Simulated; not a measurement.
# SiC (P6_3mc): Li_Si, q = 0, part 2 of 2

How does the lattice of SiC (P6_3mc) respond to Li_Si at charge 0, and which states lie at the filling edge? The model is a cell of 108 host atoms with 1 Si taken out and 1 Li put in.

Plane-wave PAW DFT, r2SCAN; relaxation and single points of a defect supercell.

So far: The starting structure; Geometry, r2SCAN.

### 2. Geometry, r2SCAN (continued)

Level of this step: plane-wave PAW DFT, r2SCAN; relaxation of all atoms of a defect supercell; PAW set soft_1.

Step by step:

```csv
step,energy less that of the first step (eV),largest force component (eV/Å)
1,0.0000,3.3918
2,-3.6696,1.4238
3,-4.6513,0.6127
4,-4.8082,0.2106
5,-4.8186,0.0820
6,-4.8197,0.0098
7,-4.8197,0.0098
```

The atoms that moved most (Å, from the sites as typed, ahead of the random displacement, the mean shift of all atoms taken out):

```csv
atom,dx,dy,dz,length
C59,-0.013,-0.229,0.074,0.241
C104,-0.003,0.003,-0.197,0.197
C71,-0.146,0.086,0.061,0.180
C107,0.102,0.074,0.038,0.131
Li101,0.014,-0.056,0.020,0.061
Si53,-0.029,-0.018,-0.009,0.036
Si51,-0.001,0.002,0.029,0.029
Si29,-0.026,0.008,-0.005,0.028
```

The largest force component ends at 0.0098 eV/Å, within the tolerance of 0.02 eV/Å. The energy fell by 4.82 eV, counted from the randomly displaced start.

Neighbours of Li101 at the end:

```csv
atom,distance (Å)
C107,2.026
C59,2.067
C71,2.098
C104,2.112
Si89,3.030
Si29,3.039
Si51,3.058
Si99,3.064
Si53,3.069
Si50,3.082
Si65,3.098
Si63,3.101
Si5,3.105
Si98,3.120
```

### 3. Single point

The relaxed structure is kept and the sampling changed to a 2×2×2 shifted mesh. This run also reports how far each state near the gap is spread, and the spin density at the nuclei.

The sampling is now a 2×2×2 shifted mesh.

The input, q0_M1.point/input.yaml:

```yaml
crystal:
  checkpoint: "../q0_M1.relax.run"
  host: checkpoint
basis:
  ecutwfc: 500
  xc_grid: 2
hamiltonian:
  xc: r2scan
  pseudopotentials: { kind: paw, paw: { folder: soft_1 } }
kpoints:
  mp_grid: { grid: [2, 2, 2], shift: [0.5, 0.5, 0.5] }
magnetization:
  spin_polarized: true
  initial_magnetization: 1
  spin_locking: { lock_magnetization: hard }
scf:
  occupations: { method: fermi_dirac, width: 0.01 }
  max_iter: 60
output:
  forces: true
  eigenvalues: true
  charged_corrections:
    epsilon: [7.09, 7.09, 7.35]
    static_epsilon: [10.43, 10.43, 10.95]
    defect_position: [0.666667, 0.666667, 0.499722]
  eigenstates: { localisation: true }
  populations: true
  efg: {}
checkpoint:
  read: "../q0_M1.relax.run"
  write: "../q0_M1.point.run"
  compress: false
  write_wavefunctions: false
  write_every: 100000
```

Started as:

```bash
$ dft run input.yaml --threads 4 --pin off --max-ram 15073MiB --backend cpu --events-out ev --progress --plain --runs-dir out
```

Numbers of over 12 decimals in the logs are rounded to 6 here.

What it wrote:

```text
[...]
crystal.checkpoint: the structure is that of <dir>, a `relax` run, at its step 7: its result, under r2scan at a charge of 0 e; 108 atoms read, 0 with a starting moment; crystal.structure_sha256 for this input is
[...]
Crystal: 108 atoms, lattice volume = 1116.095 Å³
Basis set: ecut = 500 eV, 28399 PW (Γ), exchange–correlation on 144×144×240 points (8 copies of the dense FFT grid, shifted against one another)
Bands: 324, of which v1, the nominal top of the filled ones, is band 216 counted from 1 (215 counted from 0)
Symmetry: 1 space group operations
[...]
k-points: 4 of 8 (time reversal used)
[...]
Stability of the state it starts from, as read at its close in the collinear treatment: not read, because the mixer in use, unlike msr1, does not test its closes by its own steps (another_mixer); its run was given moments
Starting moments: Σ|m| = 1 μB on 108 of 108 sites; this step starts from the density that it was given
[...]
SCF iter  12: F=-47692.452050 eV  HF=-47692.452050 eV  |F-HF|=3.49e-9  |Δ(HF+E_count)|=   2.76e-8  Δρ=9.63e-7 (↑8.30e-7 ↓9.63e-7)  dr2=3.19e-8  dr2_τ=2.16e-10  dr2_m=1.04e-9  M=1.000 μB ∫|m|=2.959 μB  ethr=2.10e-11  ⟨swp⟩=3.9  Hψ=6000  notcnv=0
SCF 1 converged in 12 iterations: F = -47692.452050 eV  dr2 = 3.19e-8
[...]
this state was not tested for a lower state beside it, because the mixer in use, unlike msr1, does not test its closes by its own steps (another_mixer; see scf.mixing.algorithm and scf.lower_state_search)
SCF converged after 12 iterations
Magnetization: 1.0000 μB (216.0000 up, 215.0000 down)
Absolute magnetization: 2.9648 μB (∫|ρ↑−ρ↓|, with the PAW one-centre terms)
[...]
Per-site moments (μB) at R_I (Å): [(1.9025400760073288e-5, 0.776289), (-0.000243585, 0.775409), (0.000282512, 0.776989), [... 105 left out ...]
Free energy (F): -47692.452050 eV
[...]
Internal energy: -47692.452050 eV  (E = F + TS)
E sigma→0 (E₀):  -47692.452050 eV
Fermi energy:    9.783511 (↑ 9.700351, ↓ 9.783515) eV
[...]
--- Forces (eV/Å), atoms counted from 1 ---
  atom   1  Si     0.04749038    -0.01637108     0.03954566
  atom   2  Si    -0.03121997     0.04108179     0.02117079
  [... 2 atoms left out ...]
  atom   5  Si    -0.18379803     0.10894396    -0.15587587
  [... 23 atoms left out ...]
  atom  29  Si     0.13523674    -0.05650805     0.00342034
  [... 29 atoms left out ...]
  atom  59  C      0.15451364     0.05711959     0.11893096
  [... 5 atoms left out ...]
  atom  65  Si     0.04605582     0.01138671     0.03478069
  [... 5 atoms left out ...]
  atom  71  C     -0.09274860     0.06519266    -0.06154686
  [... 5 atoms left out ...]
  atom  77  Si    -0.05768846    -0.05313426     0.05904150
  [... 21 atoms left out ...]
  atom  99  Si     0.02713163    -0.03344649     0.13592215
  [... 1 atom left out ...]
  atom 101  Li    -0.15464821    -0.02505436    -0.07999532
  [... 2 atoms left out ...]
  atom 104  C      0.02500980     0.00392467    -0.08897185
  [... 2 atoms left out ...]
  atom 107  C      0.15627960    -0.06549308     0.11687846
  [... 1 atom left out ...]
  max |Σ_I F_I| component: 5.66e-2 eV/Å
--- PAW observables at the nuclei: V_zz in 10²¹ V/m², potentials from the cell's mean, atoms counted from 1 ---
  [... 8 lines on atoms farther from the defect left out ...]
  atom   5  Si V_zz =    -1.783985   η = 0.1144   by run symmetry: allowed
            electrostatic potential = -1361.551899 V   contact ρ = 12850.706740 e/Å³   contact ρ_s (e/Å³): all electrons -0.164121, valence -0.155919
  [... 46 lines on atoms farther from the defect left out ...]
  atom  29  Si V_zz =    -1.596051   η = 0.3406   by run symmetry: allowed
[...]
atom  59  C  V_zz =    +3.139956   η = 0.0260   by run symmetry: allowed
[...]
atom  65  Si V_zz =    -1.084068   η = 0.6043   by run symmetry: allowed
[...]
atom  71  C  V_zz =    +2.360086   η = 0.0485   by run symmetry: allowed
[...]
atom  77  Si V_zz =    -1.310380   η = 0.8089   by run symmetry: allowed
[...]
atom  99  Si V_zz =    -1.378055   η = 0.1796   by run symmetry: allowed
[...]
atom 101  Li V_zz =    -0.085356   η = 0.4253   by run symmetry: allowed
[...]
atom 104  C  V_zz =    +2.895767   η = 0.0254   by run symmetry: allowed
[...]
atom 107  C  V_zz =    +1.006188   η = 0.1718   by run symmetry: allowed
[...]
--- Band table (eV; the first three rows and the last of 8) ---
[...]
[... further k-points left out ...]
--- Löwdin populations: 108 sites ---
  site symbol       q [e]    m [muB]
     0     Si      2.9324    -0.0000
     1     Si      2.9314    -0.0004
  [... 2 atoms left out ...]
     4     Si      2.9419    -0.0177
  [... 23 atoms left out ...]
    28     Si      2.9514    -0.0112
  [... 29 atoms left out ...]
    58      C      4.8690    -0.6813
  [... 5 atoms left out ...]
    64     Si      2.9516    -0.0204
  [... 5 atoms left out ...]
    70      C      4.9181     0.5273
  [... 5 atoms left out ...]
    76     Si      2.9476    -0.0261
  [... 21 atoms left out ...]
    98     Si      2.9502    -0.0102
  [... 1 atom left out ...]
   100     Li      2.2844    -0.0110
  [... 2 atoms left out ...]
   103      C      4.8863     0.6450
  [... 2 atoms left out ...]
   106      C      5.0080     0.3261
  [... 1 atom left out ...]
  spilling = 0.010238 (of n_electrons = 431.000000)
```

Run time: 8.9 min. Hardware: 4 threads of Arm Neoverse V1, shared host; peak memory 9.1 GiB.

Reading the cycles: dr2 is the Hartree energy of the density residual (eV), the measure of convergence; HF is the Harris–Foulkes estimate of the energy, which meets the free energy F at convergence.

Under r2SCAN at a 2×2×2 shifted mesh the largest force component on this structure is 0.19 eV/Å, so it isn't at rest in these settings.

States next to the filling edge at the first k-point, on the run's own zero (eigenstates.tsv). The participation number counts the atoms that a state is spread over, of 108; bands count from 0.

```csv
spin,band,energy (eV),occupation,participation,largest share on,share
down,209,8.592,1.00,74.4,C103,0.03
down,210,8.696,1.00,76.2,C56,0.03
down,211,8.792,1.00,78.8,C67,0.03
down,212,8.809,1.00,71.5,C59,0.03
down,213,8.951,1.00,80.1,C11,0.02
down,214,9.228,1.00,12.3,C107,0.24
down,215,10.028,0.00,10.5,C104,0.20
down,216,10.273,0.00,8.5,C71,0.23
down,217,12.163,0.00,86.5,Si76,0.02
down,218,12.203,0.00,90.5,Si4,0.02
down,219,12.473,0.00,90.5,Si87,0.02
up,210,8.644,1.00,66.7,C56,0.03
up,211,8.720,1.00,75.4,C31,0.03
up,212,8.814,1.00,62.6,C104,0.05
up,213,8.857,1.00,75.7,C106,0.03
up,214,8.986,1.00,33.2,C107,0.13
up,215,9.207,1.00,18.2,C107,0.15
up,216,10.109,0.00,4.5,C59,0.44
up,217,12.152,0.00,85.5,Si64,0.02
up,218,12.183,0.00,91.6,Si4,0.02
up,219,12.473,0.00,90.6,Si75,0.02
up,220,12.490,0.00,81.6,Si15,0.03
```

Under r2SCAN at the first k-point of a 2×2×2 shifted mesh, the highest filled state is spin down, spread over 12 of 108 atoms, and the lowest empty one, 0.80 eV above it, is spin down, spread over 11 of 108 atoms.

Löwdin populations of the atoms near the centre, and their excess over far atoms of the same element, which can also hold differences between inequivalent host sites (the log counts sites from 0):

```csv
atom,distance from the centre (Å),electrons,excess
Li101,0.06,2.284,-
C107,2.02,5.008,0.031
C71,2.06,4.918,-0.059
C104,2.09,4.886,-0.091
C59,2.13,4.869,-0.108
Si29,3.06,2.951,0.009
Si5,3.07,2.942,-0.001
Si99,3.07,2.950,0.008
```

The largest moments in the atoms' spheres: C59 -0.34, C104 0.33, C71 0.27, C107 0.17, C35 0.07, C58 0.03 μB.

From the caveats of place-levels on the r2SCAN run of this state at a 2×2×2 shifted mesh, each cut to its opening words:

- charge 0 (1 μB): flagged: stability check not made

### 4. Outcome

```
charge                                                                 : 0
total moment                                                           : 1.00 μB, locked in the input
energy over the lowest state of this charge, uncorrected               : 0.07 eV
energy gained in the first finished relaxation of this state as set up : 4.82 eV, from the randomly displaced start
largest displacement from the ideal sites                              : 0.24 Å
neighbours of Li101                                                    : C 2.03, C 2.07, C 2.10, C 2.11, Si 3.03, Si 3.04, Si 3.06, Si 3.06, Si 3.07, Si 3.08, Si 3.10 Å
move of Li101 off its site                                             : 0.06 Å
highest filled state at the first k-point                              : spin down, spread over 12 of 108 atoms
lowest empty state at the first k-point                                : 0.80 eV above it, spin down, spread over 11 of 108 atoms
largest moment in an atom's sphere                                     : -0.34 μB on C59; 1 other comes within a tenth of that
```

**Reading.** At charge 0 the cell relaxes by 4.82 eV from its start (a figure that depends in part on that start) in its first finished relaxation; after the last one (r2SCAN) atoms stand up to 0.24 Å from the ideal sites; at the first k-point the highest filled state is spread over 12 of 108 atoms and the lowest empty one lies 0.80 eV above it. place-levels (r2SCAN) holds charge 0 at 3 μB (lowest) and 1 μB (0.07 eV over the lowest), and puts (+1/0) at -0.02 eV and (0/−1) at 0.80 eV above the valence top, with a gap of 2.37 eV. Another run of this charge, with another spin or start, lies 0.07 eV lower under r2SCAN at a 2×2×2 shifted mesh, a margin that sampling or further relaxation can turn. The energy fell by 4.820 eV from the randomly displaced start; against the sites as typed, C59 ends farthest off, by 0.24 Å, once the mean shift is taken out. What this leaves open: r2SCAN makes the gap too small and tends to spread out bound carriers; force components of up to 0.19 eV/Å remain in a run at the final settings.

[Logs are printed without paths, hosts, clocks, repeated set-up lines and the standing remarks that a program may print on its own settings, such as how far it seeks lower states.]

[Hosts, paths, dates, database ids (printed as entryN), source tags and the programs' standing remarks are cut or masked in the printed files.]

[A defect's name tells the site on which it was built; relaxed atoms can leave that site.]

[For some hosts the program warned that the k-mesh of the response run may be too coarse for force constants and the static dielectric constant; such warnings are not shown here.]
